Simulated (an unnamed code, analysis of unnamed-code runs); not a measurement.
# AlN (P6_3mc): C_N, q = 0

Wanted: the geometry of C_N at charge 0 in AlN (P6_3mc), and the states that it brings. We take a cell of 96 host atoms with 1 N taken out and 1 C put in.

Method: plane-wave PAW DFT, LDA; relaxation and single points of a defect supercell, in the unnamed code.

## (1) Set-up

The cell holds 96 atoms: 48 Al, 47 N and 1 C. Cell: a = 10.700 Å, b = 10.700 Å, c = 9.887 Å, α = 90.0°, β = 90.0°, γ = 120.0°. It derives from AlN (space group P6_3mc). Nearest the centre at fractional (0.500, 0.667, 0.439): C82 at 0.00 Å, Al77 at 1.88 Å, Al30 at 1.88 Å, Al76 at 1.88 Å, Al73 at 1.89 Å, N80 at 3.05 Å, N33 at 3.05 Å, N92 at 3.05 Å.

The host's dielectric constants go in as inputs: (4.50, 4.50, 4.73) for the electrons alone, (8.21, 8.21, 9.77) with the ions, from a response run on this crystal (DFPT, PBEsol) at that run's own cell.

The cell's shortest repeat is 9.9 Å.

The run is spin-polarised, with the moment locked to 1 μB.

## (2) Relaxing the atoms, LDA

Each atom starts 0.05 Å or so off its site in a random direction: a symmetric start keeps its symmetry, and would miss off-centre moves and Jahn–Teller distortions. Forces are taken at the zone centre alone. The electron count is odd, so at least one spin is unpaired; this run locks the moment at 1 μB.

q0_M1.relax_smeared/input.yaml

```yaml
crystal:
  lattice:
    - [4.63315671, 2.67495427, 0.0]
    - [-4.63315671, 2.67495427, 0.0]
    - [0.0, 0.0, 4.94327145]
  atoms:
    - { symbol: Al, position: [0.0, 0.33333333, 0.49700755] }
    - { symbol: Al, position: [0.33333333, 0.0, 0.49700755] }
    - { symbol: Al, position: [0.66666667, 0.66666667, 0.49700755] }
    - { symbol: Al, position: [0.0, 0.66666667, 0.99700755] }
    - { symbol: Al, position: [0.33333333, 0.33333333, 0.99700755] }
    - { symbol: Al, position: [0.66666667, 0.0, 0.99700755] }
    - { symbol: "N", position: [0.0, 0.66666667, 0.37899245] }
    - { symbol: "N", position: [0.33333333, 0.33333333, 0.37899245] }
    - { symbol: "N", position: [0.66666667, 0.0, 0.37899245] }
    - { symbol: "N", position: [0.0, 0.33333333, 0.87899245] }
    - { symbol: "N", position: [0.33333333, 0.0, 0.87899245] }
    - { symbol: "N", position: [0.66666667, 0.66666667, 0.87899245] }
  supercell: [2, 2, 2]
  defects: [{ substitution: { at: 81, symbol: C } }]
basis:
  ecutwfc: 420
  xc_grid: 2
hamiltonian:
  xc: lda
kpoints:
  mp_grid: { grid: [1, 1, 1] }
magnetization:
  spin_polarized: true
  initial_magnetization: 1
  spin_locking: { lock_magnetization: hard }
scf:
  occupations: { method: fermi_dirac, width: 0.01 }
  max_iter: 60
output:
  forces: true
  charged_corrections: { epsilon: [4.5, 4.5, 4.73], static_epsilon: [8.21, 8.21, 9.77] }
relax:
  f_tol: 0.01
  max_steps: 80
  random_displacement: { amplitude: 0.05, seed: 7 }
checkpoint:
  write: "../q0_M1.relax_smeared.run"
  compress: false
  write_wavefunctions: true
  write_every: 100000
```

Run with:

```bash
dft run input.yaml --threads 4 --pin off --max-ram 7536MiB --backend cpu --events-out ev --progress --plain --runs-dir out
```

Numbers of over 12 decimals in the logs are rounded to 6 here.

The log of the run:

```text
[... repeated set-up lines and file paths are left out, and long positions are rounded to six places ...]
Engine: dft, x86_64-unknown-linux-gnu
Pseudopotentials: kind: paw
Pseudopotential: Al, paw, valence charge 3, recommended cutoff 420 eV (normal), Al.paw
Pseudopotential: N, paw, valence charge 5, recommended cutoff 420 eV (normal), N.paw
Pseudopotential: C, paw, valence charge 4, recommended cutoff 420 eV (normal), C.paw
Functional definition: SPW92
  exchange = slater_x
  correlation = pw_c
Crystal: 96 atoms, lattice volume = 980.230 Å³
Basis set: ecut = 420 eV, 19239 PW (Γ), exchange–correlation on 144×144×144 points (8 copies of the dense FFT grid, shifted against one another)
Bands: 288, of which v1, the nominal top of the filled ones, is band 192 counted from 1 (191 counted from 0)
Symmetry: 1 space group operations
k-points: 1
Non-local potential: Al, projectors of the file, l = 0: 2, l = 1: 2, l = 2: 1
Non-local potential: N, projectors of the file, l = 0: 2, l = 1: 2, l = 2: 1
Non-local potential: C, projectors of the file, l = 0: 2, l = 1: 2, l = 2: 1
PAW form: soft (Blöchl's): semilocal exchange-correlation on the pseudo side does not see the compensation charge
PAW frozen core: Al, regenerated for the run's functional, and the local potential with it (the file was generated under x = pbe(κ = 0.804, μ = 0.219515), c = pbe(β = 0.066725))
PAW frozen core: N, regenerated for the run's functional, and the local potential with it (the file was generated under x = pbe(κ = 0.804, μ = 0.219515), c = pbe(β = 0.066725))
PAW frozen core: C, regenerated for the run's functional, and the local potential with it (the file was generated under x = pbe(κ = 0.804, μ = 0.219515), c = pbe(β = 0.066725))
PAW one-centre angular grid: Al, 110 points (default); XC on 64 Gauss nodes
PAW one-centre angular grid: N, 110 points (default); XC on 64 Gauss nodes
PAW one-centre angular grid: C, 110 points (default); XC on 64 Gauss nodes
Initial density: superposition of atomic densities (chi_scale 0.1, normalization cell, long waves kept (reshape's long-wave potential 0.21 eV rms))
Starting moments: Σ|m| = 1 μB on 96 of 96 sites
Initial wavefunctions: pseudopotential atomic-orbital guess
Functional: x = slater, c = lda
SCF iter   1: F=—  HF=-42649.824183 eV  |F-HF|=—  |Δ(HF+E_count)|=         —  Δρ=6.98e-2 (↑6.98e-2 ↓6.88e-2)  dr2=2.37e2  dr2_m=3.60e-2  M=1.000 μB ∫|m|=1.008 μB  β_m=0.30  ethr=3.10e-3  ⟨swp⟩=6.0  Hψ=2512  notcnv=0  defer=30
preconditioner: auto → Resta (q_TF=auto, 2.333 Å⁻¹)  ε∞=3.7  [insulator: Δε(μ)=0.149 eV  Ē_g=14.237 eV  σ=0.010 eV  W_gap=1.00  n_scr=198 (ndim 8)  ℏωp=23.2 eV  f_vac=0.000  D(μ)=0.12/eV (n_scr^D=0)  ε∞_Penn≈3.7]
spin=Collinear: Resta preconditioning applied to the charge; magnetization (m = ρ↑ − ρ↓) channel mixes plain (no charge-response kernel on spin).
SCF iter   2: F=—  HF=-42592.118245 eV  |F-HF|=—  |Δ(HF+E_count)|=    5.77e1  Δρ=3.35e-2 (↑3.35e-2 ↓3.28e-2)  dr2=5.68e1  dr2_m=1.68e-2  M=1.000 μB ∫|m|=1.025 μB  β_m=0.43  ethr=3.10e-3  ⟨swp⟩=3.0  Hψ=1466  notcnv=0  defer=174
SCF iter   3: F=—  HF=-42574.998973 eV  |F-HF|=—  |Δ(HF+E_count)|=    1.71e1  Δρ=1.52e-2 (↑1.34e-2 ↓1.52e-2)  dr2=4.83e0  dr2_m=1.34e-1  M=1.000 μB ∫|m|=1.092 μB  β_m=0.63  ethr=3.10e-3  ⟨swp⟩=4.0  Hψ=835  notcnv=0  defer=174
SCF iter   4: F=—  HF=-42573.914401 eV  |F-HF|=—  |Δ(HF+E_count)|=    1.08e0  Δρ=8.02e-3 (↑5.68e-3 ↓8.02e-3)  dr2=2.15e0  dr2_m=4.67e-2  M=1.000 μB ∫|m|=1.055 μB  β_m=0.60  ethr=1.26e-3  ⟨swp⟩=2.0  Hψ=972  notcnv=0  defer=174
SCF iter   5: F=—  HF=-42573.600328 eV  |F-HF|=—  |Δ(HF+E_count)|=   3.14e-1  Δρ=1.50e-3 (↑1.13e-3 ↓1.50e-3)  dr2=5.10e-2  dr2_m=2.87e-3  M=1.000 μB ∫|m|=1.058 μB  β_m=0.62  ethr=5.62e-4  ⟨swp⟩=2.0  Hψ=954  notcnv=0  defer=174
SCF iter   6: F=—  HF=-42573.597019 eV  |F-HF|=—  |Δ(HF+E_count)|=   3.31e-3  Δρ=8.48e-4 (↑5.27e-4 ↓8.48e-4)  dr2=1.16e-2  dr2_m=1.22e-3  M=1.000 μB ∫|m|=1.056 μB  β_m=0.66  ethr=1.33e-5  ⟨swp⟩=2.0  Hψ=744  notcnv=0  defer=174
SCF iter   7: F=—  HF=-42573.597168 eV  |F-HF|=—  |Δ(HF+E_count)|=   1.49e-4  Δρ=3.87e-4 (↑1.98e-4 ↓3.87e-4)  dr2=2.51e-3  dr2_m=2.45e-4  M=1.000 μB ∫|m|=1.057 μB  β_m=0.62  ethr=3.02e-6  ⟨swp⟩=2.0  Hψ=720  notcnv=0  defer=174
SCF iter   8: F=—  HF=-42573.597116 eV  |F-HF|=—  |Δ(HF+E_count)|=   5.19e-5  Δρ=1.74e-4 (↑7.48e-5 ↓1.74e-4)  dr2=4.63e-4  dr2_m=5.09e-5  M=1.000 μB ∫|m|=1.057 μB  β_m=0.62  ethr=6.55e-7  ⟨swp⟩=2.0  Hψ=698  notcnv=0  defer=174
SCF iter   9: F=—  HF=-42573.598046 eV  |F-HF|=—  |Δ(HF+E_count)|=   9.30e-4  Δρ=8.07e-5 (↑3.43e-5 ↓8.07e-5)  dr2=1.02e-4  dr2_m=1.10e-5  M=1.000 μB ∫|m|=1.057 μB  β_m=0.58  ethr=1.21e-7  ⟨swp⟩=2.0  Hψ=697  notcnv=0  defer=174
SCF iter  10: F=—  HF=-42573.598045 eV  |F-HF|=—  |Δ(HF+E_count)|=   1.71e-6  Δρ=3.40e-5 (↑1.43e-5 ↓3.40e-5)  dr2=1.76e-5  dr2_m=2.05e-6  M=1.000 μB ∫|m|=1.057 μB  β_m=0.57  ethr=2.66e-8  ⟨swp⟩=2.5  Hψ=732  notcnv=0  defer=174
SCF iter  11: F=—  HF=-42573.598044 eV  |F-HF|=—  |Δ(HF+E_count)|=   9.16e-7  Δρ=8.59e-6 (↑4.99e-6 ↓8.59e-6)  dr2=1.35e-6  dr2_m=9.99e-8  M=1.000 μB ∫|m|=1.057 μB  β_m=0.65  ethr=6.53e-10  ⟨swp⟩=2.0  Hψ=1534  notcnv=0
SCF iter  12: F=-42573.598043 eV  HF=-42573.598043 eV  |F-HF|=7.02e-8  |Δ(HF+E_count)|=   1.49e-7  Δρ=2.57e-6 (↑1.84e-6 ↓2.57e-6)  dr2=1.39e-7  dr2_m=9.10e-9  M=1.000 μB ∫|m|=1.057 μB  ethr=3.54e-10  ⟨swp⟩=2.5  Hψ=970  notcnv=0
SCF 1 converged in 12 iterations: F = -42573.598043 eV  dr2 = 1.39e-7
  greatest PAW one-centre occupation: 0.786 electrons in one spin orbital (limit 2), on the N atom at site 56 (counted from 0), in its partial waves of l = 0
relax step   1: F+E_penalty+E_count = -42573.59804340 eV  Δ(F+E_penalty+E_count) = +0.000e0 eV  max|allowed force component| = 2.592e0 eV/Å  Δτ_max = 0.0000 Å  (12 SCF iters, dr2 threshold 2.50e-6 eV, accepted)
[... the SCF cycles and remarks between the steps are left out from here to the last step ...]
relax step   2: F+E_penalty+E_count = -42575.69067043 eV  Δ(F+E_penalty+E_count) = -2.093e0 eV  max|allowed force component| = 1.271e0 eV/Å  Δτ_max = 0.0661 Å  (7 SCF iters, dr2 threshold 1.00e-4 eV, accepted)
relax step   3: F+E_penalty+E_count = -42576.42289382 eV  Δ(F+E_penalty+E_count) = -7.322e-1 eV  max|allowed force component| = 1.392e0 eV/Å  Δτ_max = 0.2000 Å  (7 SCF iters, dr2 threshold 1.00e-4 eV, accepted)
relax step   4: F+E_penalty+E_count = -42576.51595652 eV  Δ(F+E_penalty+E_count) = -9.306e-2 eV  max|allowed force component| = 8.567e-1 eV/Å  Δτ_max = 0.1862 Å  (8 SCF iters, dr2 threshold 1.00e-4 eV, accepted)
relax step   5: F+E_penalty+E_count = -42576.55938740 eV  Δ(F+E_penalty+E_count) = -4.343e-2 eV  max|allowed force component| = 7.102e-2 eV/Å  Δτ_max = 0.0630 Å  (5 SCF iters, dr2 threshold 1.00e-4 eV, accepted)
relax step   6: F+E_penalty+E_count = -42576.56069041 eV  Δ(F+E_penalty+E_count) = -1.303e-3 eV  max|allowed force component| = 4.185e-2 eV/Å  Δτ_max = 0.0081 Å  (7 SCF iters, dr2 threshold 3.15e-7 eV, accepted)
relax step   7: F+E_penalty+E_count = -42576.56194169 eV  Δ(F+E_penalty+E_count) = -1.251e-3 eV  max|allowed force component| = 6.159e-2 eV/Å  Δτ_max = 0.0171 Å  (9 SCF iters, dr2 threshold 1.09e-7 eV, accepted)
relax step   8: F+E_penalty+E_count = -42576.56275056 eV  Δ(F+E_penalty+E_count) = -8.089e-4 eV  max|allowed force component| = 1.490e-2 eV/Å  Δτ_max = 0.0110 Å  (7 SCF iters, dr2 threshold 1.32e-6 eV, accepted)
relax step   9: F+E_penalty+E_count = -42576.56282654 eV  Δ(F+E_penalty+E_count) = -7.598e-5 eV  max|allowed force component| = 1.900e-2 eV/Å  Δτ_max = 0.0049 Å  (7 SCF iters, accepted)
SCF iter   1: F=—  HF=-42576.561905 eV  |F-HF|=—  |Δ(HF+E_count)|=         —  Δρ=5.51e-5 (↑3.13e-5 ↓5.51e-5)  dr2=5.75e-5  dr2_m=5.06e-6  M=1.000 μB ∫|m|=1.085 μB  β_m=0.30  ethr=1.96e-7  ⟨swp⟩=4.0  Hψ=1316  notcnv=0  defer=174
SCF iter   2: F=—  HF=-42576.562881 eV  |F-HF|=—  |Δ(HF+E_count)|=   9.76e-4  Δρ=3.43e-5 (↑2.08e-5 ↓3.43e-5)  dr2=2.24e-5  dr2_m=2.14e-6  M=1.000 μB ∫|m|=1.085 μB  β_m=0.53  ethr=1.50e-8  ⟨swp⟩=2.0  Hψ=811  notcnv=0  defer=174
SCF iter   3: F=—  HF=-42576.562875 eV  |F-HF|=—  |Δ(HF+E_count)|=   5.57e-6  Δρ=9.06e-6 (↑5.04e-6 ↓9.06e-6)  dr2=1.33e-6  dr2_m=1.64e-7  M=1.000 μB ∫|m|=1.085 μB  β_m=0.55  ethr=5.85e-9  ⟨swp⟩=2.0  Hψ=691  notcnv=0  defer=174
SCF iter   4: F=—  HF=-42576.562875 eV  |F-HF|=—  |Δ(HF+E_count)|=   2.03e-7  Δρ=2.34e-6 (↑1.75e-6 ↓2.34e-6)  dr2=1.11e-7  dr2_m=8.57e-9  M=1.000 μB ∫|m|=1.085 μB  β_m=0.71  ethr=3.48e-10  ⟨swp⟩=2.0  Hψ=759  notcnv=0  defer=174
iter 5 did not close the SCF: its close was put off for a magnetic moment that had not settled (scf_convergence_deferred on its scf_iter line)
SCF iter   5: F=-42576.562875 eV  HF=-42576.562875 eV  |F-HF|=1.76e-8  |Δ(HF+E_count)|=   1.58e-8  Δρ=7.98e-7 (↑6.27e-7 ↓7.98e-7)  dr2=2.17e-8  dr2_m=5.35e-10  M=1.000 μB ∫|m|=1.085 μB  β_m=0.63  ethr=2.61e-11  ⟨swp⟩=3.0  Hψ=1286  notcnv=0
SCF iter   6: F=-42576.562875 eV  HF=-42576.562875 eV  |F-HF|=2.98e-10  |Δ(HF+E_count)|=   4.61e-9  Δρ=1.96e-7 (↑1.64e-7 ↓1.96e-7)  dr2=9.36e-10  dr2_m=5.19e-11  M=1.000 μB ∫|m|=1.085 μB  ethr=5.66e-12  ⟨swp⟩=1.0  Hψ=1344  notcnv=0
SCF 10 converged in 6 iterations: F = -42576.562875 eV  dr2 = 9.36e-10
relax step  10: F+E_penalty+E_count = -42576.56287510 eV  Δ(F+E_penalty+E_count) = -4.856e-5 eV  max|allowed force component| = 4.779e-3 eV/Å  Δτ_max = 0.0014 Å  (6 SCF iters, accepted)
NSCF: frozen V_eff on 1 k-points
the band table was solved once a step of the walk had ended and its energy, with any forces and stress, was formed, with the checks that follow a solve (2728 applications of the Hamiltonian). They found nothing against the state; [...]
SCF converged after 6 iterations
Stability checked in part: among states of this total moment the steps that led to this state did not find it unstable. No probe was made; neither looks for a lower state of another moment (fixed_total_moment; see scf.lower_state_search)
Magnetization: 1.0000 μB (192.0000 up, 191.0000 down)
Absolute magnetization: 1.0876 μB (∫|ρ↑−ρ↓|, with the PAW one-centre terms)
Spin contamination: 0.0016 ħ² per cell (⟨S²⟩ above its minimum at these occupations)
Per-site moments (μB) at R_I (Å): [(4.179315692314084e-5, 0.773756), (1.4088161477198342e-5, 0.773891), (-9.566916278743596e-5, 0.773641), [... 93 left out ...]
Free energy (F): -42576.562875 eV
Harris-Foulkes:  -42576.562875 eV  (|F-HF|=2.98e-10)
Internal energy: -42576.562875 eV  (E = F + TS)
E sigma→0 (E₀):  -42576.562875 eV
Entropy (-TS):   -0.000000 eV (-0.000 meV/atom)
Fermi energy:    7.616682 (↑ 9.433524, ↓ 7.616682) eV
--- Per-component energies (eV) ---
  E_band       = 714.104505
  E_kinetic    = 7631.014127
  E_local      = -10587.409428  (includes V_loc(G=0)·N_el)
  E_nonlocal   = 2749.488613
  E_hartree    = 3630.078552
  E_xc         = -4828.511981
  E_vxc        = -5162.061199  (∫ρ·V_xc dr)
  E_paw        = -26955.481065  (= ΣΔE_a)
  E_vpaw       = -1177.088930  (= ΣTr[D̂ρ^β])
  E_aug_tail   = 0.004289  (compensation charges beyond the density's cutoff)
  E_ewald      = -14222.245277
  E_core_change = 6.499296  (= ΣΔE_core)
  E_smearing   = -0.000000  (= −TS)
  E_closure    = -0.000000  (closes the sum)
  Σ components = -42576.562875   (vs F -42576.562875, Δ=0.00e0)
--- Forces (eV/Å), atoms counted from 1 ---
  atom   1  Al    -0.00000841    -0.00021929     0.00084860
  atom   2  Al    -0.00093766     0.00044974     0.00059368
  [... 27 atoms left out ...]
  atom  30  Al    -0.00027690    -0.00415000    -0.00177739
  [... 2 atoms left out ...]
  atom  33  N     -0.00059199    -0.00067682     0.00069054
  [... 11 atoms left out ...]
  atom  45  N     -0.00003061    -0.00038634     0.00121368
  [... 27 atoms left out ...]
  atom  73  Al    -0.00041490    -0.00439270     0.00043981
  [... 2 atoms left out ...]
  atom  76  Al    -0.00065743     0.00173098     0.00165426
  atom  77  Al    -0.00091000     0.00112673     0.00317812
  [... 1 atom left out ...]
  atom  79  N     -0.00030970    -0.00017255     0.00043896
  [... 2 atoms left out ...]
  atom  82  C      0.00134682     0.00362630    -0.00477910
  [... 8 atoms left out ...]
  atom  91  N     -0.00146783     0.00013199    -0.00009437
  atom  92  N      0.00110698     0.00016840     0.00108520
  [... 4 atoms left out ...]
  max |Σ_I F_I| component: 1.52e-5 eV/Å
--- Band table (eV) ---
  k-point 0 ↑: bands = ["-8.0660", "-7.1634", "-7.1381", "-7.0660", [... 280 left out ...] "17.4213", "17.4834", "17.8022", "17.9368"]
  k-point 0 ↓: bands = ["-8.0569", "-7.1486", "-7.1320", "-7.0643", [... 280 left out ...] "17.4361", "17.5011", "17.8255", "17.9510"]
--- Relaxed structure (10 steps of the walk, 10 accepted, 0 SCFs on fresh bases) ---
  F+E_penalty+E_count = -42576.56287510 eV   max|allowed force component| = 4.779e-3 eV/Å
  atoms:
    - { symbol: Al, position: [-0.000203, 0.166046, 0.248734] }
    - { symbol: Al, position: [0.166711, -0.000372, 0.248391] }
    [... 27 atoms left out ...]
    - { symbol: Al, position: [0.327247, 0.493544, 0.497935] }
    [... 2 atoms left out ...]
    - { symbol: N, position: [0.333030, 0.499274, 0.189276] }
    [... 11 atoms left out ...]
    - { symbol: N, position: [0.331623, 0.497905, 0.690921] }
    [... 27 atoms left out ...]
    - { symbol: Al, position: [0.500362, 0.666513, 0.245204] }
    [... 2 atoms left out ...]
    - { symbol: Al, position: [0.499898, 0.838962, 0.497563] }
    - { symbol: Al, position: [0.672706, 0.666193, 0.497377] }
    [... 1 atom left out ...]
    - { symbol: N, position: [0.500061, 0.833496, 0.189107] }
    [... 2 atoms left out ...]
    - { symbol: C, position: [0.499802, 0.666137, 0.447797] }
    [... 8 atoms left out ...]
    - { symbol: N, position: [0.499977, 0.834484, 0.690662] }
    - { symbol: N, position: [0.668149, 0.666256, 0.690516] }
    [... 4 atoms left out ...]
```

It took 41 s on 4 threads of AMD EPYC 9R45, shared host; peak memory 1.8 GiB; 2.6 min of CPU time.

Relaxation path:

```tsv
step	energy less that of the first step (eV)	largest force component (eV/Å)
1	0.0000	2.5919
2	-2.0926	1.2714
3	-2.8249	1.3922
4	-2.9179	0.8567
5	-2.9613	0.0710
6	-2.9626	0.0418
7	-2.9639	0.0616
8	-2.9647	0.0149
9	-2.9648	0.0190
10	-2.9648	0.0048
```

The atoms that moved most (Å, from the sites as typed, ahead of the random displacement, the mean shift of all atoms taken out):

```tsv
atom	dx	dy	dz	length
C82	-0.001	-0.002	0.082	0.082
Al77	0.057	0.032	-0.011	0.066
Al76	-0.057	0.032	-0.009	0.066
Al30	0.000	-0.065	-0.005	0.065
N36	-0.041	0.006	-0.002	0.041
N83	0.041	0.006	-0.002	0.041
N35	-0.015	-0.038	-0.001	0.041
N84	0.026	0.031	-0.002	0.041
```

The largest force component ends at 0.0048 eV/Å, within the tolerance of 0.01 eV/Å. The energy fell by 2.96 eV, counted from the randomly displaced start.

Neighbours of C82 at the end:

```tsv
atom	distance (Å)
Al30	1.912
Al76	1.913
Al77	1.914
Al73	2.003
Al85	2.934
N92	3.000
N91	3.001
N45	3.003
```

[end of part 1 of 2]

[Logs are printed without paths, hosts, clocks, repeated set-up lines and the standing remarks that a program may print on its own settings, such as how far it seeks lower states.]

[Hosts, paths, dates, database ids (printed as entryN), source tags and the programs' standing remarks are cut or masked in the printed files.]

[A defect's name tells the site on which it was built; relaxed atoms can leave that site.]

[For some hosts the program warned that the k-mesh of the response run may be too coarse for force constants and the static dielectric constant; such warnings are not shown here.]
